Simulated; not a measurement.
# Dielectric function and optical constants of CeO2

Wanted: where CeO2 starts to absorb, how strongly, and its refractive index.

Main program and level: unnamed code; DFT, PBE+U, plane-wave PAW, default files, scalar-relativistic, independent-particle optical response without local fields.

In doubt: the elements are of a kind flagged for part-filled d or f shells, though by formal charges that shell is empty here, so the flag may not apply; the elements are of a kind flagged for part-filled d or f shells, though by formal charges that shell is empty here, so the flag may not apply.

## Step 1: Starting point

Symmetry: Fm-3m, No. 225, cubic system. Conventional cell: a = 5.407 Å, b = 5.407 Å, c = 5.407 Å, α = 90.00°, β = 90.00°, γ = 90.00°. Ce has 8 O at 2.34 Å nearest. Nearest to O lie 4 Ce at 2.34 Å. Farther neighbours and most contacts between anions are not listed.

## Step 2: Ground state and bands

First the ground state: is it a metal or has it a gap?

This step: DFT, PBE+U, plane-wave PAW, default files, scalar-relativistic, ground state.

input.yaml reads:

```yaml
crystal:
  lattice:
    - [0.0, 2.70365, 2.70365]
    - [2.70365, 0.0, 2.70365]
    - [2.70365, 2.70365, 0.0]
  atoms:
    - { symbol: Ce, position: [0.0, 0.0, 0.0], spin: 1.0 }
    - { symbol: O, position: [0.75, 0.75, 0.75] }
    - { symbol: O, position: [0.25, 0.25, 0.25] }
magnetization:
  spin_polarized: true
kpoints:
  mp_grid: { grid: [7, 7, 7] }
  band_path:
    path:
      - [[0.0, 0.0, 0.0], [0.5, 0.0, 0.5], [0.5, 0.25, 0.75], [0.375, 0.375, 0.75], [0.0, 0.0, 0.0], [0.5, 0.5, 0.5], [0.625, 0.25, 0.625], [0.5, 0.25, 0.75], [0.5, 0.5, 0.5], [0.375, 0.375, 0.75]]
      - [[0.625, 0.25, 0.625], [0.5, 0.0, 0.5]]
    npoints: 7
scf:
  occupations: { method: fermi_dirac, width: 0.05 }
  n_extra_bands: 7
hamiltonian:
  xc: pbe
  pseudopotentials: { kind: paw }
  hubbard: [{ species: Ce, l: f, u_eff: 5 }]
output:
  forces: true
  stress: true
  populations: true
  write_bands: true
  write_density: true
  write_potential: true
  elf: true
  volumetric_format: npy
```

Run with:

```bash
$ dft run input.yaml --threads 2 --pin off --max-ram 5120MiB --backend cpu --events-out ev --progress --plain --runs-dir out
```

Numbers of over 12 decimals in the logs are rounded to 6 here.

What it wrote:

```text
Ce: projections on atomic orbitals take those of the free atom [Kr 4d10] 4f1 5s2 5p6 5d1 6s2, of charge +0.00 (hamiltonian.pseudopotentials.projection_atoms); the dataset's partial waves leave at most 1.4e-5 of an orbital's norm unspanned inside its sphere
O: projections on atomic orbitals take those of the free atom [He] 2s2 2p4, of charge +0.00 (hamiltonian.pseudopotentials.projection_atoms); the dataset's partial waves leave at most 1.9e-8 of an orbital's norm unspanned inside its sphere
scf.n_extra_bands = 7 over 12 filled bands (N_el = 24.0): the run solves 19 bands
Engine: dft, aarch64-unknown-linux-gnu
Pseudopotentials: kind: paw
Pseudopotential: Ce, paw, valence charge 12, recommended cutoff 420 eV (normal), Ce.paw
Pseudopotential: O, paw, valence charge 6, recommended cutoff 420 eV (normal), O.paw
Functional definition: PBE
  parameter kappa = 0.804
  parameter beta = 0.066725
  exchange = pbe_x(kappa = kappa, mu = beta*pi^2/3)
  correlation = pbe_c(beta = beta)
Crystal: 3 atoms, lattice volume = 39.526 Å³
Basis set: ecut = 420 eV, 749 PW (Γ), exchange–correlation on 54×54×54 points (8 copies of the dense FFT grid, shifted against one another)
Bands: 26, of which v1, the nominal top of the filled ones, is band 12 counted from 1 (11 counted from 0)
Symmetry: 48 space group operations
Space group: Fm-3m (ITA 225), of the structure as read, at distance tolerance 3.4e-5 Å
Magnetic group: BNS 225.116 (UNI 1618), of the structure as read, at distance tolerance 3.4e-5 Å
k-points: 20 of 343
Non-local potential: Ce, projectors of the file, l = 0: 3, l = 1: 2, l = 2: 2, l = 3: 3
Non-local potential: O, projectors of the file, l = 0: 2, l = 1: 2, l = 2: 1
PAW form: soft (Blöchl's): semilocal exchange-correlation on the pseudo side does not see the compensation charge
PAW one-centre angular grid: Ce, 590 points (default); XC on 64 Gauss nodes
PAW one-centre angular grid: O, 110 points (default); XC on 64 Gauss nodes
Initial density: superposition of atomic densities (chi_scale 0.1, normalization cell, long waves kept (reshape's long-wave potential 0.00 eV rms))
Initial wavefunctions: pseudopotential atomic-orbital guess
Functional: x = pbe(κ = 0.804, μ = 0.219515), c = pbe(β = 0.066725)
SCF iter   1: F=—  HF=-7714.492984 eV  |F-HF|=—  |Δ(HF+E_count)|=         —  Δρ=1.00e-1 (↑6.57e-2 ↓1.00e-1)  dr2=3.79e0  dr2_m=3.51e-1  M=0.110 μB ∫|m|=0.859 μB  β_m=0.30  ethr=3.10e-3  ⟨swp⟩=5.4  Hψ=4579  notcnv=0  defer=31
preconditioner: auto → Kerker (q_TF=auto, 2.511 Å⁻¹)  [metal: Δε(μ)=0.044 eV  Ē_g=16.383 eV  σ=0.050 eV  W_gap=0.21  n_scr=14 (ndim 8)  ℏωp=27.7 eV  f_vac=0.002  D(μ)=1.66/eV (n_scr^D=14)]
spin=Collinear: Kerker preconditioning applied to the charge; magnetization (m = ρ↑ − ρ↓) channel mixes plain (no charge-response kernel on spin).
SCF iter   2: F=—  HF=-7713.424906 eV  |F-HF|=—  |Δ(HF+E_count)|=    1.07e0  Δρ=7.33e-2 (↑4.29e-2 ↓7.33e-2)  dr2=1.67e0  dr2_m=2.13e-1  M=0.093 μB ∫|m|=1.004 μB  β_m=0.57  ethr=3.10e-3  ⟨swp⟩=3.0  Hψ=2156  notcnv=0
SCF iter   3: F=—  HF=-7712.516223 eV  |F-HF|=—  |Δ(HF+E_count)|=   9.09e-1  Δρ=1.53e-2 (↑1.42e-2 ↓1.53e-2)  dr2=1.09e-1  dr2_m=5.01e-2  M=0.008 μB ∫|m|=1.370 μB  β_m=0.79  ethr=3.10e-3  ⟨swp⟩=3.2  Hψ=2352  notcnv=0  defer=1
SCF iter   4: F=—  HF=-7712.757517 eV  |F-HF|=—  |Δ(HF+E_count)|=   2.41e-1  Δρ=7.10e-3 (↑7.10e-3 ↓5.27e-3)  dr2=3.06e-2  dr2_m=4.78e-3  M=0.000 μB ∫|m|=1.318 μB  β_m=0.72  ethr=4.55e-4  ⟨swp⟩=2.9  Hψ=2324  notcnv=0
SCF iter   5: F=—  HF=-7712.822857 eV  |F-HF|=—  |Δ(HF+E_count)|=   6.53e-2  Δρ=6.05e-3 (↑6.05e-3 ↓2.71e-3)  dr2=1.46e-2  dr2_m=5.38e-3  M=0.000 μB ∫|m|=1.277 μB  β_m=0.86  ethr=1.28e-4  ⟨swp⟩=3.1  Hψ=1852  notcnv=0
SCF iter   6: F=—  HF=-7712.872186 eV  |F-HF|=—  |Δ(HF+E_count)|=   4.93e-2  Δρ=1.49e-3 (↑1.49e-3 ↓1.13e-3)  dr2=1.95e-3  dr2_m=7.75e-5  M=0.001 μB ∫|m|=1.234 μB  β_m=0.93  ethr=6.07e-5  ⟨swp⟩=2.5  Hψ=2256  notcnv=0  defer=1
SCF iter   7: F=—  HF=-7712.947907 eV  |F-HF|=—  |Δ(HF+E_count)|=   7.57e-2  Δρ=2.20e-3 (↑2.20e-3 ↓3.89e-4)  dr2=1.84e-3  dr2_m=5.54e-4  M=0.001 μB ∫|m|=1.180 μB  β_m=0.97  ethr=8.15e-6  ⟨swp⟩=2.0  Hψ=1796  notcnv=0
SCF iter   8: F=—  HF=-7712.950720 eV  |F-HF|=—  |Δ(HF+E_count)|=   2.81e-3  Δρ=1.07e-3 (↑1.07e-3 ↓2.34e-4)  dr2=3.49e-4  dr2_m=1.42e-4  M=0.001 μB ∫|m|=1.176 μB  β_m=0.96  ethr=7.67e-6  ⟨swp⟩=2.0  Hψ=2005  notcnv=0
SCF iter   9: F=—  HF=-7712.956335 eV  |F-HF|=—  |Δ(HF+E_count)|=   5.62e-3  Δρ=4.71e-4 (↑4.71e-4 ↓6.37e-5)  dr2=8.01e-5  dr2_m=2.50e-5  M=0.001 μB ∫|m|=1.169 μB  β_m=0.98  ethr=1.45e-6  ⟨swp⟩=2.0  Hψ=1853  notcnv=0
SCF iter  10: F=—  HF=-7713.827236 eV  |F-HF|=—  |Δ(HF+E_count)|=         —  Δρ=8.16e-2 (↑8.16e-2 ↓6.73e-3)  dr2=2.49e0  dr2_m=7.06e-1  M=-0.000 μB ∫|m|=0.138 μB  β_m=0.98  ethr=3.34e-7  ⟨swp⟩=2.0  Hψ=1797  notcnv=0
[...]
Bands: 19, of which v1, the nominal top of the filled ones, is band 12 counted from 1 (11 counted from 0)
Initial density: handed on by an earlier stage of this run
SCF iter   1: F=—  HF=-7713.841069 eV  |F-HF|=—  |Δ(HF+E_count)|=         —  Δρ=3.24e-3 (↑1.86e-3 ↓3.24e-3)  dr2=1.16e-2  dr2_m=2.03e-4  M=-0.000 μB ∫|m|=0.033 μB  ethr=4.17e-6  ⟨swp⟩=8.8  Hψ=4797  notcnv=0
iteration 1: the SCF starts in the orbital order of the open f shells that the search before it chose, by its bands or by converging an SCF in each of two, with that order's moments; no other order was found more than 0.2 meV higher (one found slightly lower counts as degenerate)
preconditioner: auto → none  [insulator: Δε(μ)=1.485 eV  Ē_g=9.562 eV  σ=0.050 eV  W_gap=0.96  n_scr=14 (ndim 8)  ℏωp=27.7 eV  f_vac=0.035  D(μ)=0.03/eV (n_scr^D=0)  ε∞_Penn≈9.4]
SCF iter   2: F=—  HF=-7713.868649 eV  |F-HF|=—  |Δ(HF+E_count)|=   2.76e-2  Δρ=1.02e-2 (↑1.02e-2 ↓9.30e-3)  dr2=1.68e-1  dr2_m=1.31e-4  M=-0.000 μB ∫|m|=0.012 μB  β_m=0.30  ethr=4.17e-6  ⟨swp⟩=3.2  Hψ=2482  notcnv=0
SCF iter   3: F=—  HF=-7713.859245 eV  |F-HF|=—  |Δ(HF+E_count)|=   9.40e-3  Δρ=8.84e-3 (↑8.23e-3 ↓8.84e-3)  dr2=1.29e-1  dr2_m=7.63e-5  M=-0.000 μB ∫|m|=0.011 μB  β_m=0.23  ethr=4.17e-6  ⟨swp⟩=3.3  Hψ=2247  notcnv=0  defer=38
SCF iter   4: F=—  HF=-7713.841472 eV  |F-HF|=—  |Δ(HF+E_count)|=   1.78e-2  Δρ=9.43e-4 (↑9.43e-4 ↓3.89e-4)  dr2=5.42e-4  dr2_m=7.24e-5  M=-0.000 μB ∫|m|=0.010 μB  β_m=0.29  ethr=4.17e-6  ⟨swp⟩=3.3  Hψ=1895  notcnv=0  defer=38
SCF iter   5: F=—  HF=-7713.841450 eV  |F-HF|=—  |Δ(HF+E_count)|=   2.20e-5  Δρ=5.80e-4 (↑2.97e-4 ↓5.80e-4)  dr2=1.32e-4  dr2_m=3.95e-5  M=-0.000 μB ∫|m|=0.007 μB  β_m=0.46  ethr=2.26e-6  ⟨swp⟩=2.1  Hψ=996  notcnv=0  defer=34
SCF iter   6: F=—  HF=-7713.841467 eV  |F-HF|=—  |Δ(HF+E_count)|=   1.73e-5  Δρ=2.22e-4 (↑8.01e-5 ↓2.22e-4)  dr2=2.00e-5  dr2_m=5.57e-6  M=0.000 μB ∫|m|=0.003 μB  β_m=0.70  ethr=5.51e-7  ⟨swp⟩=1.7  Hψ=927  notcnv=0  defer=34
SCF iter   7: F=—  HF=-7713.841468 eV  |F-HF|=—  |Δ(HF+E_count)|=   1.22e-6  Δρ=4.33e-5 (↑4.33e-5 ↓2.33e-5)  dr2=3.28e-7  dr2_m=3.12e-7  M=0.000 μB ∫|m|=0.001 μB  β_m=0.75  ethr=8.35e-8  ⟨swp⟩=2.5  Hψ=1223  notcnv=0  defer=32
SCF iter   8: F=—  HF=-7713.841469 eV  |F-HF|=—  |Δ(HF+E_count)|=   3.60e-7  Δρ=3.27e-5 (↑3.27e-5 ↓2.18e-5)  dr2=1.29e-6  dr2_m=1.12e-8  M=0.000 μB ∫|m|=0.000 μB  β_m=0.75  ethr=4.17e-10  ⟨swp⟩=10.5  Hψ=5090  notcnv=0
SCF iter   9: F=—  HF=-7713.841468 eV  |F-HF|=—  |Δ(HF+E_count)|=   1.73e-7  Δρ=1.01e-5 (↑1.01e-5 ↓8.29e-6)  dr2=1.54e-7  dr2_m=3.72e-10  M=0.000 μB ∫|m|=0.000 μB  β_m=0.88  ethr=1.37e-9  ⟨swp⟩=2.7  Hψ=1194  notcnv=0
SCF iter  10: F=-7713.841468 eV  HF=-7713.841468 eV  |F-HF|=1.98e-9  |Δ(HF+E_count)|=   2.42e-8  Δρ=1.13e-6 (↑1.13e-6 ↓9.22e-7)  dr2=2.01e-9  dr2_m=4.81e-12  M=0.000 μB ∫|m|=0.000 μB  ethr=4.17e-10  ⟨swp⟩=8.2  Hψ=4574  notcnv=0
SCF 1 converged in 10 iterations: F = -7713.841468 eV  dr2 = 2.01e-9
  greatest PAW one-centre occupation: 0.993 electrons in one spin orbital (limit 2), on the Ce atom at site 0 (counted from 0), in its partial waves of l = 0
NSCF: frozen V_eff on 72 k-points
SCF converged after 29 iterations (19 of them in the search for the orbital order of the open f shells)
Magnetization: 0.0000 μB (12.0000 up, 12.0000 down)
Absolute magnetization: 0.0000 μB (∫|ρ↑−ρ↓|, with the PAW one-centre terms)
Spin contamination: 0.0000 ħ² per cell (⟨S²⟩ above its minimum at these occupations)
Per-site moments (μB) at R_I (Å): [(1.5873247497191514e-6, 0.965840), (-9.384808467330641e-7, 0.965840), (-9.384808467203163e-7, 0.965840)]
Free energy (F): -7713.841468 eV
Harris-Foulkes:  -7713.841468 eV  (|F-HF|=1.98e-9)
Internal energy: -7713.841468 eV  (E = F + TS)
E sigma→0 (E₀):  -7713.841468 eV
Fermi energy:    12.746488 eV
--- Per-component energies (eV) ---
  E_band       = 30.785550
  E_kinetic    = 748.467499
  E_local      = -912.724827  (includes V_loc(G=0)·N_el)
  E_nonlocal   = 17.901612
  E_hartree    = 326.382029
  E_xc         = -384.001390
  E_vxc        = -452.821910  (∫ρ·V_xc dr)
  E_hubbard    = 1.673200  (on-site DFT+U / exact-exchange correction)
  E_vhub       = 1.535936  (the Hubbard potential's part of the band-sum identity)
  E_paw        = -5780.928640  (= ΣΔE_a)
  E_vpaw       = -24.341577  (= ΣTr[D̂ρ^β])
  E_aug_tail   = 0.004893  (compensation charges beyond the density's cutoff)
  E_ewald      = -1730.615845
  E_smearing   = -0.000000  (= −TS)
  E_closure    = 0.000000  (closes the sum)
  Σ components = -7713.841468   (vs F -7713.841468, Δ=0.00e0)
--- Forces (eV/Å), atoms counted from 1 ---
  atom   1  Ce    -0.00000000     0.00000000    -0.00000000
  atom   2  O     -0.00000000    -0.00000000     0.00000000
  atom   3  O      0.00000000    -0.00000000    -0.00000000
  max |Σ_I F_I| component: 1.39e-17 eV/Å
--- Stress (GPa, compression-positive) ---
        6.987758       0.000000      -0.000000
        0.000000       6.987758      -0.000000
       -0.000000       0.000000       6.987758
  P = ⅓ Tr σ = 6.9878 GPa (69.878 kbar)
--- Band table (eV; the first three rows and the last of 40) ---
  k-point 0 ↑: bands = [... 8 lower, 7.5037, 11.1127, 11.1127, 11.1127, 14.0632, 14.4107, 14.4107, 14.4107, ... 3 higher]
  k-point 1 ↑: bands = [... 8 lower, 8.0267, 10.8863, 10.9912, 10.9912, 14.0879, 14.3852, 14.3852, 14.4121, ... 3 higher]
  k-point 2 ↑: bands = [... 8 lower, 9.1763, 10.5142, 10.8196, 10.8196, 14.1438, 14.3030, 14.3030, 14.3823, ... 3 higher]
  k-point 19 ↓: bands = [... 8 lower, 10.0977, 10.3590, 10.8528, 11.0959, 14.0735, 14.2089, 14.2327, 14.3873, ... 3 higher]
Occupation matrices written to <dir>
--- Löwdin populations: 3 sites ---
  site symbol       q [e]    m [muB]
     0     Ce     10.9882     0.0000
     1      O      6.4783    -0.0000
     2      O      6.4783    -0.0000
  spilling = 0.002297 (of n_electrons = 24.000000)
```

The job ended after 24 s (2 threads of Arm Neoverse V1, shared host; peak memory 0.37 GiB).

Read-outs, printed or worked out from the files:

| Quantity | Value |
| --- | --- |
| free energy | -7713.8415 eV |
| Fermi energy | 12.75 eV |
| gap by band count | 2.468 eV |
| electrons | 24 |
| symmetry operations | 48 |
| pressure | 6.988 GPa |
| gap on the k-mesh | 2.468 eV |
| volume | 39.53 Å³ |
| gap on the path | 2.412 eV |

There is a gap, 2.41 eV on the path, so no carriers' term is needed. The cell is left with a pressure of 7.0 GPa, as it stands unrelaxed at this level.

Both spins together. The electronic bands at the labelled points (eV, zero at the Fermi level; v1 is the highest filled band, c1 the lowest empty one):

| point | v4 | v3 | v2 | v1 | c1 | c2 | c3 | c4 |
| --- | --- | --- | --- | --- | --- | --- | --- | --- |
| Γ | -1.63 | -1.63 | -1.63 | -1.63 | 1.32 | 1.32 | 1.66 | 1.66 |
| 0.43 of the way | -1.41 | -1.41 | -1.41 | -1.41 | 1.41 | 1.41 | 1.56 | 1.56 |
| X | -2.08 | -2.08 | -1.72 | -1.72 | 1.42 | 1.42 | 1.42 | 1.42 |
| 0.43 of the way | -2.05 | -2.05 | -1.75 | -1.75 | 1.38 | 1.38 | 1.43 | 1.43 |
| W | -1.96 | -1.96 | -1.84 | -1.84 | 1.32 | 1.32 | 1.47 | 1.47 |
| 0.43 of the way | -1.85 | -1.85 | -1.75 | -1.75 | 1.33 | 1.33 | 1.45 | 1.45 |
| K | -1.87 | -1.87 | -1.58 | -1.58 | 1.34 | 1.34 | 1.45 | 1.45 |
| 0.57 of the way | -2.25 | -2.25 | -1.33 | -1.33 | 1.41 | 1.41 | 1.53 | 1.53 |
| Γ | -1.63 | -1.63 | -1.63 | -1.63 | 1.32 | 1.32 | 1.66 | 1.66 |
| 0.43 of the way | -1.86 | -1.86 | -1.86 | -1.86 | 1.37 | 1.37 | 1.60 | 1.60 |
| L | -1.91 | -1.91 | -1.91 | -1.91 | 1.24 | 1.24 | 1.49 | 1.49 |
| 0.43 of the way | -2.05 | -2.05 | -1.50 | -1.50 | 1.27 | 1.27 | 1.48 | 1.48 |
| U | -1.87 | -1.87 | -1.58 | -1.58 | 1.34 | 1.34 | 1.45 | 1.45 |
| 0.57 of the way | -1.85 | -1.85 | -1.75 | -1.75 | 1.33 | 1.33 | 1.45 | 1.45 |
| W | -1.96 | -1.96 | -1.84 | -1.84 | 1.32 | 1.32 | 1.47 | 1.47 |
| 0.43 of the way | -2.07 | -2.07 | -1.45 | -1.45 | 1.30 | 1.30 | 1.47 | 1.47 |
| L | -1.91 | -1.91 | -1.91 | -1.91 | 1.24 | 1.24 | 1.49 | 1.49 |
| 0.43 of the way | -2.05 | -2.05 | -1.50 | -1.50 | 1.27 | 1.27 | 1.48 | 1.48 |
| K | -1.87 | -1.87 | -1.58 | -1.58 | 1.34 | 1.34 | 1.45 | 1.45 |
| jump to U | -1.87 | -1.87 | -1.58 | -1.58 | 1.34 | 1.34 | 1.45 | 1.45 |
| 0.43 of the way | -1.90 | -1.90 | -1.75 | -1.75 | 1.38 | 1.38 | 1.43 | 1.43 |
| X | -2.08 | -2.08 | -1.72 | -1.72 | 1.42 | 1.42 | 1.42 | 1.42 |

ELF in the ac plane of a cell with a along [110], b along [-110] and c along [001] of the cube at fractional y = 0.000, with atoms of Ce and O within 0.2 Å of it. It is the smooth field of the valence electrons, not physical close to the nuclei.

Values, 8 rows by 16 columns, each cell a mean:
```
0.65 0.79 0.35 0.41 0.47 0.32 0.66 0.72 0.65 0.79 0.35 0.41 0.47 0.32 0.66 0.72
0.50 0.28 0.56 0.71 0.63 0.69 0.32 0.44 0.50 0.28 0.56 0.71 0.63 0.69 0.32 0.44
0.03 0.18 0.64 0.74 0.72 0.73 0.33 0.04 0.03 0.18 0.64 0.74 0.72 0.73 0.33 0.04
0.02 0.06 0.19 0.30 0.32 0.23 0.09 0.02 0.02 0.06 0.19 0.30 0.32 0.23 0.09 0.02
0.02 0.09 0.31 0.48 0.50 0.39 0.16 0.03 0.02 0.09 0.31 0.48 0.50 0.39 0.16 0.03
0.05 0.18 0.67 0.72 0.63 0.76 0.34 0.06 0.05 0.18 0.67 0.72 0.63 0.76 0.34 0.06
0.69 0.43 0.49 0.72 0.72 0.62 0.34 0.63 0.69 0.43 0.49 0.72 0.72 0.62 0.34 0.63
0.45 0.80 0.39 0.26 0.29 0.24 0.74 0.63 0.45 0.80 0.39 0.26 0.29 0.24 0.74 0.63
```

Valence density in the ac plane of a cell with a along [110], b along [-110] and c along [001] of the cube at fractional y = 0.000, with atoms of Ce and O within 0.2 Å of it. It is the smooth field of the valence electrons, not physical close to the nuclei.

Values in e/Å³, 8 rows by 16 columns, each cell a mean:
```
 0.9  1.7  0.6  0.5  0.6  0.4  1.3  1.6  0.9  1.7  0.6  0.5  0.6  0.4  1.3  1.6
 0.7  0.4  0.8  3.9  5.0  1.6  0.4  0.6  0.7  0.4  0.8  3.9  5.0  1.6  0.4  0.6
 0.1  0.1  0.6  2.8  3.6  1.1  0.2  0.1  0.1  0.1  0.6  2.8  3.6  1.1  0.2  0.1
 0.0  0.0  0.1  0.3  0.3  0.2  0.1  0.0  0.0  0.0  0.1  0.3  0.3  0.2  0.1  0.0
 0.0  0.0  0.2  0.5  0.5  0.2  0.1  0.0  0.0  0.0  0.2  0.5  0.5  0.2  0.1  0.0
 0.1  0.1  0.7  3.8  5.0  1.5  0.2  0.1  0.1  0.1  0.7  3.8  5.0  1.5  0.2  0.1
 1.2  0.7  0.7  2.8  3.6  1.2  0.5  1.0  1.2  0.7  0.7  2.8  3.6  1.2  0.5  1.0
-0.5  1.9  0.6  0.3  0.3  0.4  1.5  0.9 -0.5  1.9  0.6  0.3  0.3  0.4  1.5  0.9
```

[end of part 1 of 2]

[Logs are printed without paths, hosts, clocks, repeated set-up lines and the standing remarks that a program may print on its own settings, such as how far it seeks lower states.]

[Hosts, paths, dates, database ids (printed as entryN), source tags and the programs' standing remarks are cut or masked in the printed files.]
